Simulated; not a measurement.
## H3CNO2: valence-band photoemission

Wanted: projected DOS of H3CNO2, weighted into photoemission and X-ray emission spectra, at several levels of theory.

Main program and level: unnamed code; DFT, LDA, plane-wave PAW, default files, scalar-relativistic, in the first sound run; inputs show where later runs differ.

### Step 1. Set-up

It takes space group P2_1 (No. 4, monoclinic). Conventional cell: a = 3.689 Å, b = 13.617 Å, c = 5.539 Å, α = 90.00°, β = 108.85°, γ = 90.00°. Nearest to O lie 1 C at 1.24 Å. O has 1 C at 1.25 Å nearest. Nearest to O lie 1 H at 1.18 Å and 1 C at 1.30 Å. Nearest to O lie 1 H at 1.25 Å and 1 C at 1.29 Å. Nearest to N lie 3 H at 1.05 to 1.06 Å and 1 N at 1.45 Å. Nearest to N lie 2 H at 1.03 Å and 1 N at 1.45 Å. Farther neighbours and most contacts between anions are not listed.

### Step 2. The base run

First the ground state, then the DOS by atom and shell, which the cross sections turn into spectra. The DOS is taken on a denser mesh than the density.

input.yaml

```yaml
crystal:
  lattice:
    - [3.6891492601, 0.0, 0.0]
    - [0.0, 13.616737, 0.0]
    - [-1.7900024107, 0.0, 5.2417892609]
  atoms:
    - { symbol: O, position: [0.561864, 0.612677, 0.653841] }
    - { symbol: O, position: [0.438136, 0.112677, 0.346159] }
    - { symbol: O, position: [0.41655, 0.384942, 0.327431] }
    - { symbol: O, position: [0.58345, 0.884942, 0.672569] }
    - { symbol: O, position: [0.837415, 0.464755, 0.780119] }
    - { symbol: O, position: [0.162585, 0.964755, 0.219881] }
    - { symbol: O, position: [0.16062, 0.53512, 0.19811] }
    - { symbol: O, position: [0.83938, 0.03512, 0.80189] }
    - { symbol: "N", position: [0.858647, 0.250722, 0.698182] }
    - { symbol: "N", position: [0.141353, 0.750722, 0.301818] }
    - { symbol: "N", position: [0.689153, 0.250537, 0.90002] }
    - { symbol: "N", position: [0.310847, 0.750537, 0.09998] }
    - { symbol: C, position: [0.607772, 0.523935, 0.618088] }
    - { symbol: C, position: [0.392228, 0.023935, 0.381912] }
    - { symbol: C, position: [0.379437, 0.474838, 0.360052] }
    - { symbol: C, position: [0.620563, 0.974838, 0.639948] }
    - { symbol: H, position: [0.993498, 0.499712, 0.982545] }
    - { symbol: H, position: [0.006502, 0.999712, 0.017455] }
    - { symbol: H, position: [0.241306, 0.687396, 0.411773] }
    - { symbol: H, position: [0.758694, 0.187396, 0.588227] }
    - { symbol: H, position: [0.747541, 0.311724, 0.58215] }
    - { symbol: H, position: [0.252459, 0.811724, 0.41785] }
    - { symbol: H, position: [0.217926, 0.688036, 0.99475] }
    - { symbol: H, position: [0.782074, 0.188036, 0.00525] }
    - { symbol: H, position: [0.796152, 0.310148, 0.014035] }
    - { symbol: H, position: [0.203848, 0.810148, 0.985965] }
    - { symbol: H, position: [0.162987, 0.252458, 0.765953] }
    - { symbol: H, position: [0.837013, 0.752458, 0.234047] }
kpoints:
  mp_grid: { grid: [6, 2, 4] }
  band_path:
    path:
      - [0.0, 0.0, 0.0]
      - [0.0, 0.5, 0.0]
      - [0.0, 0.5, 0.5]
      - [0.0, 0.0, 0.5]
      - [0.0, 0.0, 0.0]
      - [-0.5, 0.0, 0.5]
      - [-0.5, 0.5, 0.5]
      - [0.0, 0.5, 0.0]
      - [-0.5, 0.5, 0.0]
      - [-0.5, 0.0, 0.0]
    npoints: 6
scf:
  occupations: { method: fermi_dirac, width: 0.02 }
  n_extra_bands: 40
hamiltonian:
  xc: lda
  pseudopotentials: { kind: paw }
output:
  forces: true
  stress: true
  dos:
    projected:
      site_lists:
        O: [0, 1, 2, 3, 4, 5, 6, 7]
        "N": [8, 9, 10, 11]
        C: [12, 13, 14, 15]
        H: [16, 17, 18, 19, 20, 21, 22, 23, 24, 25, 26, 27]
    de: 0.05
    e_range: [-30, 12]
    nscf_kmesh: { grid: [10, 4, 8] }
  fatbands: true
```

Run with:

```bash
> dft run input.yaml --threads 4 --pin off --max-ram 8192MiB --backend cpu --events-out ev --progress --plain --runs-dir out
```

Numbers of over 12 decimals in the logs are rounded to 6 here.

The program printed:

```text
scf.n_extra_bands = 40 over 48 filled bands (N_el = 96.0): the run solves 88 bands
Engine: dft, aarch64-unknown-linux-gnu
Pseudopotentials: kind: paw
Pseudopotential: O, paw, valence charge 6, recommended cutoff 420 eV (normal), O.paw
Pseudopotential: N, paw, valence charge 5, recommended cutoff 420 eV (normal), N.paw
Pseudopotential: C, paw, valence charge 4, recommended cutoff 420 eV (normal), C.paw
Pseudopotential: H, paw, valence charge 1, recommended cutoff 420 eV (normal), H.paw
Functional definition: SPW92
  exchange = slater_x
  correlation = pw_c
Crystal: 28 atoms, lattice volume = 263.317 Å³
Basis set: ecut = 420 eV, 5149 PW (Γ)
Bands: 88, of which v1, the nominal top of the filled ones, is band 48 counted from 1 (47 counted from 0)
Symmetry: 2 space group operations
Space group: P21 (ITA 4), of the structure as read, at distance tolerance 6.4e-5 Å
k-points: 28 of 48
Non-local potential: O, projectors of the file, l = 0: 2, l = 1: 2, l = 2: 1
Non-local potential: N, projectors of the file, l = 0: 2, l = 1: 2, l = 2: 1
Non-local potential: C, projectors of the file, l = 0: 2, l = 1: 2, l = 2: 1
Non-local potential: H, projectors of the file, l = 0: 2, l = 1: 1
PAW form: soft (Blöchl's): semilocal exchange-correlation on the pseudo side does not see the compensation charge
PAW frozen core: O, regenerated for the run's functional, and the local potential with it (the file was generated under x = pbe(κ = 0.804, μ = 0.219515), c = pbe(β = 0.066725))
PAW frozen core: N, regenerated for the run's functional, and the local potential with it (the file was generated under x = pbe(κ = 0.804, μ = 0.219515), c = pbe(β = 0.066725))
PAW frozen core: C, regenerated for the run's functional, and the local potential with it (the file was generated under x = pbe(κ = 0.804, μ = 0.219515), c = pbe(β = 0.066725))
PAW one-centre angular grid: O, 110 points (default); XC on 64 Gauss nodes
PAW one-centre angular grid: N, 110 points (default); XC on 64 Gauss nodes
PAW one-centre angular grid: C, 110 points (default); XC on 64 Gauss nodes
PAW one-centre angular grid: H, 110 points (default); XC on 64 Gauss nodes
Initial density: superposition of atomic densities (neutral atoms: chi_scale 0, normalization atom), corrected by the library's trained network
Initial wavefunctions: pseudopotential atomic-orbital guess
Functional: x = slater, c = lda
SCF iter   1: F=—  HF=-7096.517595 eV  |F-HF|=—  |Δ(HF+E_count)|=         —  Δρ=1.09e-2  dr2=2.59e-1  ethr=1.77e-3  ⟨swp⟩=6.2  Hψ=11402  notcnv=0  defer=210
preconditioner: auto → Resta (q_TF=auto, 2.306 Å⁻¹)  ε∞=2.5  [insulator: Δε(μ)=2.868 eV  Ē_g=18.440 eV  σ=0.020 eV  W_gap=1.00  n_scr=54 (ndim 8)  ℏωp=22.4 eV  f_vac=0.185  D(μ)=0.00/eV (n_scr^D=0)  ε∞_Penn≈2.5]
SCF iter   2: F=—  HF=-7096.448340 eV  |F-HF|=—  |Δ(HF+E_count)|=   6.93e-2  Δρ=4.28e-3  dr2=3.86e-2  ethr=2.70e-4  ⟨swp⟩=2.4  Hψ=3838  notcnv=0  defer=976
SCF iter   3: F=—  HF=-7096.439079 eV  |F-HF|=—  |Δ(HF+E_count)|=   9.26e-3  Δρ=2.03e-3  dr2=1.04e-2  ethr=4.02e-5  ⟨swp⟩=2.0  Hψ=2622  notcnv=0  defer=976
SCF iter   4: F=—  HF=-7096.436333 eV  |F-HF|=—  |Δ(HF+E_count)|=   2.75e-3  Δρ=6.23e-4  dr2=1.13e-3  ethr=1.08e-5  ⟨swp⟩=2.2  Hψ=2512  notcnv=0  defer=976
SCF iter   5: F=—  HF=-7096.436277 eV  |F-HF|=—  |Δ(HF+E_count)|=   5.61e-5  Δρ=4.40e-4  dr2=4.52e-4  ethr=1.18e-6  ⟨swp⟩=2.0  Hψ=2672  notcnv=0  defer=976
SCF iter   6: F=—  HF=-7096.436219 eV  |F-HF|=—  |Δ(HF+E_count)|=   5.80e-5  Δρ=1.08e-4  dr2=2.83e-5  ethr=4.71e-7  ⟨swp⟩=2.1  Hψ=2381  notcnv=0  defer=976
SCF iter   7: F=—  HF=-7096.436438 eV  |F-HF|=—  |Δ(HF+E_count)|=   2.20e-4  Δρ=2.69e-5  dr2=2.24e-6  ethr=2.95e-8  ⟨swp⟩=2.5  Hψ=3279  notcnv=0  defer=976
SCF iter   8: F=—  HF=-7096.436439 eV  |F-HF|=—  |Δ(HF+E_count)|=   6.33e-7  Δρ=1.67e-5  dr2=6.60e-7  ethr=2.33e-9  ⟨swp⟩=2.1  Hψ=2717  notcnv=0  defer=976
SCF iter   9: F=—  HF=-7096.436439 eV  |F-HF|=—  |Δ(HF+E_count)|=   1.29e-8  Δρ=6.63e-6  dr2=1.02e-7  ethr=1.04e-10  ⟨swp⟩=12.0  Hψ=16379  notcnv=0
SCF iter  10: F=-7096.436439 eV  HF=-7096.436439 eV  |F-HF|=3.37e-9  |Δ(HF+E_count)|=   8.81e-9  Δρ=1.56e-6  dr2=6.63e-9  ethr=1.04e-10  ⟨swp⟩=4.0  Hψ=5955  notcnv=0
SCF 1 converged in 10 iterations: F = -7096.436439 eV  dr2 = 6.63e-9
  greatest PAW one-centre occupation: 0.868 electrons in one spin orbital (limit 2), on the O atom at site 1 (counted from 0), in its partial waves of l = 0
NSCF: frozen V_eff on 55 k-points
NSCF: frozen V_eff on 126 k-points
SCF converged after 10 iterations
Free energy (F): -7096.436439 eV
Harris-Foulkes:  -7096.436439 eV  (|F-HF|=3.37e-9)
Internal energy: -7096.436439 eV  (E = F + TS)
E sigma→0 (E₀):  -7096.436439 eV
Fermi energy:    1.876564 eV
--- Per-component energies (eV) ---
  E_band       = -757.401819
  E_kinetic    = 2428.058503
  E_local      = -6805.338787  (includes V_loc(G=0)·N_el)
  E_nonlocal   = 722.218327
  E_hartree    = 2356.879659
  E_xc         = -1094.593445
  E_vxc        = -1399.421741  (∫ρ·V_xc dr)
  E_paw        = -2026.273194  (= ΣΔE_a)
  E_vpaw       = -416.683692  (= ΣTr[D̂ρ^β])
  E_aug_tail   = 0.007106  (compensation charges beyond the density's cutoff)
  E_ewald      = -2678.741486
  E_core_change = 1.346878  (= ΣΔE_core)
  E_smearing   = -0.000000  (= −TS)
  E_closure    = -0.000000  (closes the sum)
  Σ components = -7096.436439   (vs F -7096.436439, Δ=0.00e0)
--- Forces (eV/Å), atoms counted from 1 ---
  atom   1  O      0.15892654    -1.02509287    -0.19885957
  atom   2  O     -0.15892654    -1.02509287     0.19885957
  atom   3  O     -0.14288318     1.19485181     0.25958747
  atom   4  O      0.14288318     1.19485181    -0.25958747
  atom   5  O     -0.42450420     0.56091657    -0.61719806
  atom   6  O      0.42450420     0.56091657     0.61719806
  atom   7  O      0.37665600    -0.60267230     0.51739425
  atom   8  O     -0.37665600    -0.60267230    -0.51739425
  atom   9  N     -0.59611397    -0.00807451     0.58039233
  atom  10  N      0.59611397    -0.00807451    -0.58039233
  atom  11  N      0.30512238     0.00757042    -0.75944744
  atom  12  N     -0.30512238     0.00757042     0.75944744
  atom  13  C      0.10174403     0.32610712     0.48600009
  atom  14  C     -0.10174403     0.32610712    -0.48600009
  atom  15  C     -0.08297434    -0.44118275    -0.44404922
  atom  16  C      0.08297434    -0.44118275     0.44404922
  atom  17  H     -0.00047140    -0.02076089     0.02383636
  atom  18  H      0.00047140    -0.02076089    -0.02383636
  atom  19  H      0.14085726    -0.25327627     0.23408054
  atom  20  H     -0.14085726    -0.25327627    -0.23408054
  atom  21  H     -0.12876013     0.27211117    -0.24569126
  atom  22  H      0.12876013     0.27211117     0.24569126
  atom  23  H     -0.06371761    -0.20529092    -0.10220074
  atom  24  H      0.06371761    -0.20529092     0.10220074
  atom  25  H      0.08218543     0.20742257     0.12892008
  atom  26  H     -0.08218543     0.20742257    -0.12892008
  atom  27  H      0.26095734    -0.01265193     0.23469863
  atom  28  H     -0.26095734    -0.01265193    -0.23469863
  max |Σ_I F_I| component: 4.56e-5 eV/Å
--- Stress (GPa, compression-positive) ---
       -3.501076       0.000000      -0.563321
        0.000000      -6.672609       0.000000
       -0.563321       0.000000      -4.930711
  P = ⅓ Tr σ = -5.0348 GPa (-50.348 kbar)
--- Band table (eV; the first three rows and the last of 28) ---
  k-point 0: bands = [... 44 lower, -1.1686, -0.9959, -0.1019, 0.0146, 3.5460, 3.5893, 5.5448, 6.3164, ... 36 higher]
  k-point 1: bands = [... 44 lower, -0.8881, -0.7925, 0.0238, 0.0887, 3.6404, 3.6842, 5.6515, 6.2023, ... 36 higher]
  k-point 2: bands = [... 44 lower, -0.2627, -0.2300, 0.1524, 0.1991, 3.7361, 3.7841, 5.7564, 5.9635, ... 36 higher]
  k-point 27: bands = [... 44 lower, -0.0915, -0.0915, 0.0089, 0.0089, 3.3773, 3.3773, 6.5698, 6.5698, ... 36 higher]
```

It took 2.4 min on 4 threads of Arm Neoverse V2, shared host; peak memory 1.8 GiB.

Reading the cycles: dr2 is the Hartree energy of the density residual (eV), the measure of convergence; HF is the Harris–Foulkes estimate of the energy, which meets the free energy F at convergence.

This step gave:

```
free energy                                    : -7096.4364 eV
Fermi energy                                   : 1.877 eV
symmetry operations                            : 2
pressure                                       : -5.035 GPa
gap on the k-mesh                              : 2.829 eV
zero of energy                                 : valence-band maximum
share of occupied states in no projected shell : 0.0092 of the occupied states in the window
gap on the path                                : 2.829 eV
least direct gap on the path                   : 3.273 eV
valence top on path                            : 0 eV
```

Electronic bands along the path, in eV, zero at the valence-band maximum; v1 is the highest filled band, c1 the lowest empty one:

```
  point     v4     v3     v2     v1    c1    c2    c3    c4
      Γ  -1.63  -1.46  -0.56  -0.45  3.08  3.13  5.08  5.85
halfway  -1.63  -1.50  -0.55  -0.46  3.09  3.12  5.14  5.58
      Z  -1.60  -1.60  -0.50  -0.50  3.10  3.10  5.32  5.32
halfway  -1.30  -1.30  -0.41  -0.41  3.20  3.20  5.40  5.40
      D  -0.70  -0.70  -0.29  -0.29  3.30  3.30  5.42  5.42
halfway  -0.72  -0.69  -0.30  -0.27  3.28  3.31  5.33  5.48
      B  -0.72  -0.69  -0.31  -0.26  3.27  3.32  5.29  5.50
halfway  -1.35  -1.25  -0.44  -0.37  3.18  3.22  5.19  5.74
      Γ  -1.63  -1.46  -0.56  -0.45  3.08  3.13  5.08  5.85
halfway  -1.33  -1.29  -0.53  -0.47  3.00  3.10  5.51  5.68
      A  -0.57  -0.51  -0.48  -0.44  2.83  3.00  5.94  6.33
halfway  -0.57  -0.53  -0.47  -0.45  2.85  2.98  5.99  6.25
      E  -0.55  -0.55  -0.45  -0.45  2.92  2.92  6.11  6.11
halfway  -1.30  -1.30  -0.50  -0.50  3.05  3.05  5.60  5.60
      Z  -1.60  -1.60  -0.50  -0.50  3.10  3.10  5.32  5.32
halfway  -1.24  -1.24  -0.40  -0.40  3.24  3.24  5.98  5.98
     C2  -0.61  -0.61  -0.08  -0.08  3.33  3.33  6.31  6.31
halfway  -0.69  -0.48  -0.17  -0.02  3.32  3.35  6.22  6.42
     Y2  -0.71  -0.40  -0.24   0.00  3.31  3.36  6.18  6.47
```

Of the projections kept (O s, O p, N s, N p, C s, C p, H s, not projected), the largest for each band there; the rest of the weight can lie on other orbitals:

```
point        v4        v3        v2        v1        c1        c2                  c3                  c4
    Γ  O p 0.98  O p 0.88  O p 0.89  O p 0.88  O p 0.48  O p 0.49            H s 0.41  not projected 0.46
    Z  O p 0.91  O p 0.91  O p 0.88  O p 0.88  O p 0.49  O p 0.49            H s 0.40            H s 0.40
    D  O p 0.94  O p 0.94  O p 0.85  O p 0.85  O p 0.50  O p 0.50            H s 0.26            H s 0.26
    B  O p 0.92  O p 0.95  O p 0.86  O p 0.84  O p 0.50  O p 0.50            H s 0.28  not projected 0.25
    Γ  O p 0.98  O p 0.88  O p 0.89  O p 0.88  O p 0.48  O p 0.49            H s 0.41  not projected 0.46
    A  N p 0.47  O p 0.86  N p 0.81  O p 0.50  O p 0.46  O p 0.50  not projected 0.24            N p 0.29
```

The DOS has structure finer than the step of the table below, so its rows give means over 1 eV, whole bins alone (the curve runs from -23.2 to 13.3 eV). Peaks (eV: height): total -8.5: 17.9, -6.4: 17.5, -2.0: 20.6, -1.6: 21.6; O 2p -6.4: 8.45, -2.0: 18.3, -1.6: 18.7, -0.5: 11.7; N 2p -8.5: 10.7, -7.1: 7.25, -4.9: 4.81, -2.3: 3.00; C 2p -19.2: 3.95, -18.5: 3.93, 3.2: 5.27, 6.6: 5.79; H 1s -14.2: 4.04, -8.5: 4.12, 10.1: 3.96, 10.7: 3.79.

The DOS by E, zero at the valence-band maximum; means over each step; 7 of 8 lines; values in states/eV/cell:

```
E (eV)  total     O 2p     N 2p     C 2p     H 1s     O 2s     C 2s
   -22   2.19    0.196  0.00161   0.0260    0.122     1.16    0.658
   -21   5.50    0.467  0.00213    0.460    0.153     3.11     1.26
   -20   1.77   0.0351   0.0957    0.120    0.325    0.345   0.0646
   -19   9.34    0.218    0.252     1.87    0.780     4.22   0.0550
   -18   1.20   0.0330   8.1e-4    0.322  0.00666    0.828  0.00157
   -17      0        0        0        0        0        0        0
   -16      0        0        0        0        0        0        0
   -15      0        0        0        0        0        0        0
   -14   4.00  0.00902    0.686  0.00265     1.17  0.00290  0.00254
   -13      0        0        0        0        0        0        0
   -12      0        0        0        0        0        0        0
   -11   2.84    0.809  0.00454    0.919    0.218    0.319    0.538
   -10   1.16    0.244  0.00260    0.453   0.0381    0.185    0.218
    -9   3.11    0.878     1.15    0.196    0.644   0.0958    0.102
    -8   7.52     1.01     4.22    0.310     1.57    0.195    0.108
    -7   6.34     1.81     2.48    0.568    0.847    0.431    0.100
    -6   11.9     5.74     1.54     2.35    0.602     1.32    0.117
    -5   7.49     2.92     1.99    0.967    0.945    0.535   0.0249
    -4   5.40     3.73    0.158     1.17   0.0857    0.199   0.0120
    -3   2.26     1.76   0.0143    0.151   0.0678    0.193   0.0412
    -2   13.9     11.2     1.71    0.252    0.257   0.0266   0.0719
    -1   6.60     4.50     1.52    0.160    0.113   0.0169   0.0727
     0   3.52     2.75    0.406    0.139   0.0373  0.00449    0.103
     1      0        0        0        0        0        0        0
     2      0        0        0        0        0        0        0
     3   4.00     1.99   0.0114     1.76   0.0358  0.00254  0.00126
     4      0        0        0        0        0        0        0
     5  0.947   0.0189    0.116   0.0422    0.307   0.0500   0.0261
     6   4.34    0.422    0.507    0.891    0.852    0.110   0.0693
     7   6.78    0.869    0.880     1.77    0.969    0.140    0.110
     8   6.15    0.160     1.01    0.277     1.44    0.150    0.156
     9   8.57    0.201     1.25    0.323     2.02    0.180    0.222
    10   9.15    0.232     1.05    0.251     2.61    0.170    0.364
    11   9.99    0.398    0.841    0.591     2.24    0.192    0.921
    12   9.09    0.620    0.343    0.834     1.34    0.250    0.694
```

Sums over each group's atoms; a table of it gives point samples, which can step over narrow peaks. The DOS of the group by E, zero at the valence-band maximum; values in states/eV:

```
E (eV)  O: O 2p  N: N 2p  C: C 2p  H: H 1s  O: O 2s  C: C 2s  N: N 2s
   -16        0        0        0        0        0        0        0
   -14   0.0221     1.66  0.00657     2.81  0.00715  0.00639     4.99
   -12        0        0        0        0        0        0        0
   -10    0.135  0.00178    0.304   0.0135    0.127    0.141   3.7e-4
    -8    0.811     2.63    0.263     1.00    0.173   0.0987   0.0135
    -6     5.85     1.84     2.47    0.545     1.42    0.142   0.0462
    -4     2.35   0.0379     1.07   0.0144  0.00714   4.2e-4   7.8e-4
    -2     14.1     1.47    0.330    0.249   0.0306   0.0871    0.211
     0    0.482    0.214   0.0277  0.00704   4.7e-4   0.0195   0.0181
     2        0        0        0        0        0        0        0
     4        0        0        0        0        0        0        0
     6    0.248    0.482    0.519    0.722   0.0786   0.0453    0.507
     8    0.182     1.18    0.294     1.65    0.137    0.124    0.366
    10    0.253     1.21    0.268     3.05    0.189    0.375    0.154
    12    0.736    0.359    0.871     1.57    0.306    0.755    0.177
```

Simulated valence spectra by photon energy, shown to 13 eV, since a deeper line would dwarf them at some energies; the 100 % can be that line's tail at the edge; this run's widths, added to any smearing of the DOS itself: Gaussian 0.3 eV, Lorentzian 0.1 eV plus 0.08 an eV of depth. Intensity against binding energy, zero at the valence-band maximum; values in % of the maximum within 13 eV:

```
binding energy (eV)  21.2 eV  60 eV  150 eV  1486.7 eV  5414.7 eV
               -1.0     1.52   1.45    1.53       2.18       1.84
               -0.5     2.56   2.45    2.52       3.17       2.43
                0.0     13.7   13.2    13.2       13.2       7.92
                0.5     52.9   51.1    51.0       48.3       27.1
                1.0     40.2   37.5    37.2       36.4       21.6
                1.5     83.7   83.3    83.1       72.3       35.5
                2.0     85.8   84.9    85.0       76.1       39.2
                2.5     25.1   23.4    23.6       25.7       17.5
                3.0     19.6   19.4    20.7       30.4       26.2
                3.5     27.8   27.6    29.7       45.6       40.4
                4.0     30.8   27.4    27.7       33.8       25.9
                4.5     40.3   33.6    33.7       44.5       36.6
                5.0     42.0   34.0    35.3       58.5       55.2
                5.5     52.2   44.7    48.0       87.0       85.0
                6.0     54.9   47.3    51.5       99.1       99.1
                6.5     44.9   37.6    40.5       76.6       76.2
                7.0     40.2   31.1    31.7       54.3       52.1
                7.5     34.3   25.5    25.6       42.0       39.7
                8.0     35.2   24.7    23.6       33.7       29.9
                8.5     36.3   25.0    23.5       31.1       26.2
                9.0     19.2   14.2    14.2       22.3       20.4
                9.5     9.44   7.47    8.09       16.6       16.9
               10.0     8.06   6.80    8.23       22.2       24.2
               10.5     9.16   8.18    10.4       30.1       33.2
               11.0     8.35   8.25    10.5       30.3       33.3
               11.5        -   5.50    7.13       21.2       23.5
               12.0        -   3.16    4.35       14.3       16.2
               12.5        -   2.52    3.78       14.1       16.2
```

[end of part 1 of 3]

[Logs are printed without paths, hosts, clocks, repeated set-up lines and the standing remarks that a program may print on its own settings, such as how far it seeks lower states.]

[Hosts, paths, dates, database ids (printed as entryN), source tags and the programs' standing remarks are cut or masked in the printed files.]

[Maps of the electrostatic potential energy from the program leave out the sawtooth potential of an applied field or a dipole correction, so their vacuum need not be flat; work functions include it.]

[Peak lists hold at most the 14 tallest peaks of each spectrum; further lines can be left out.]
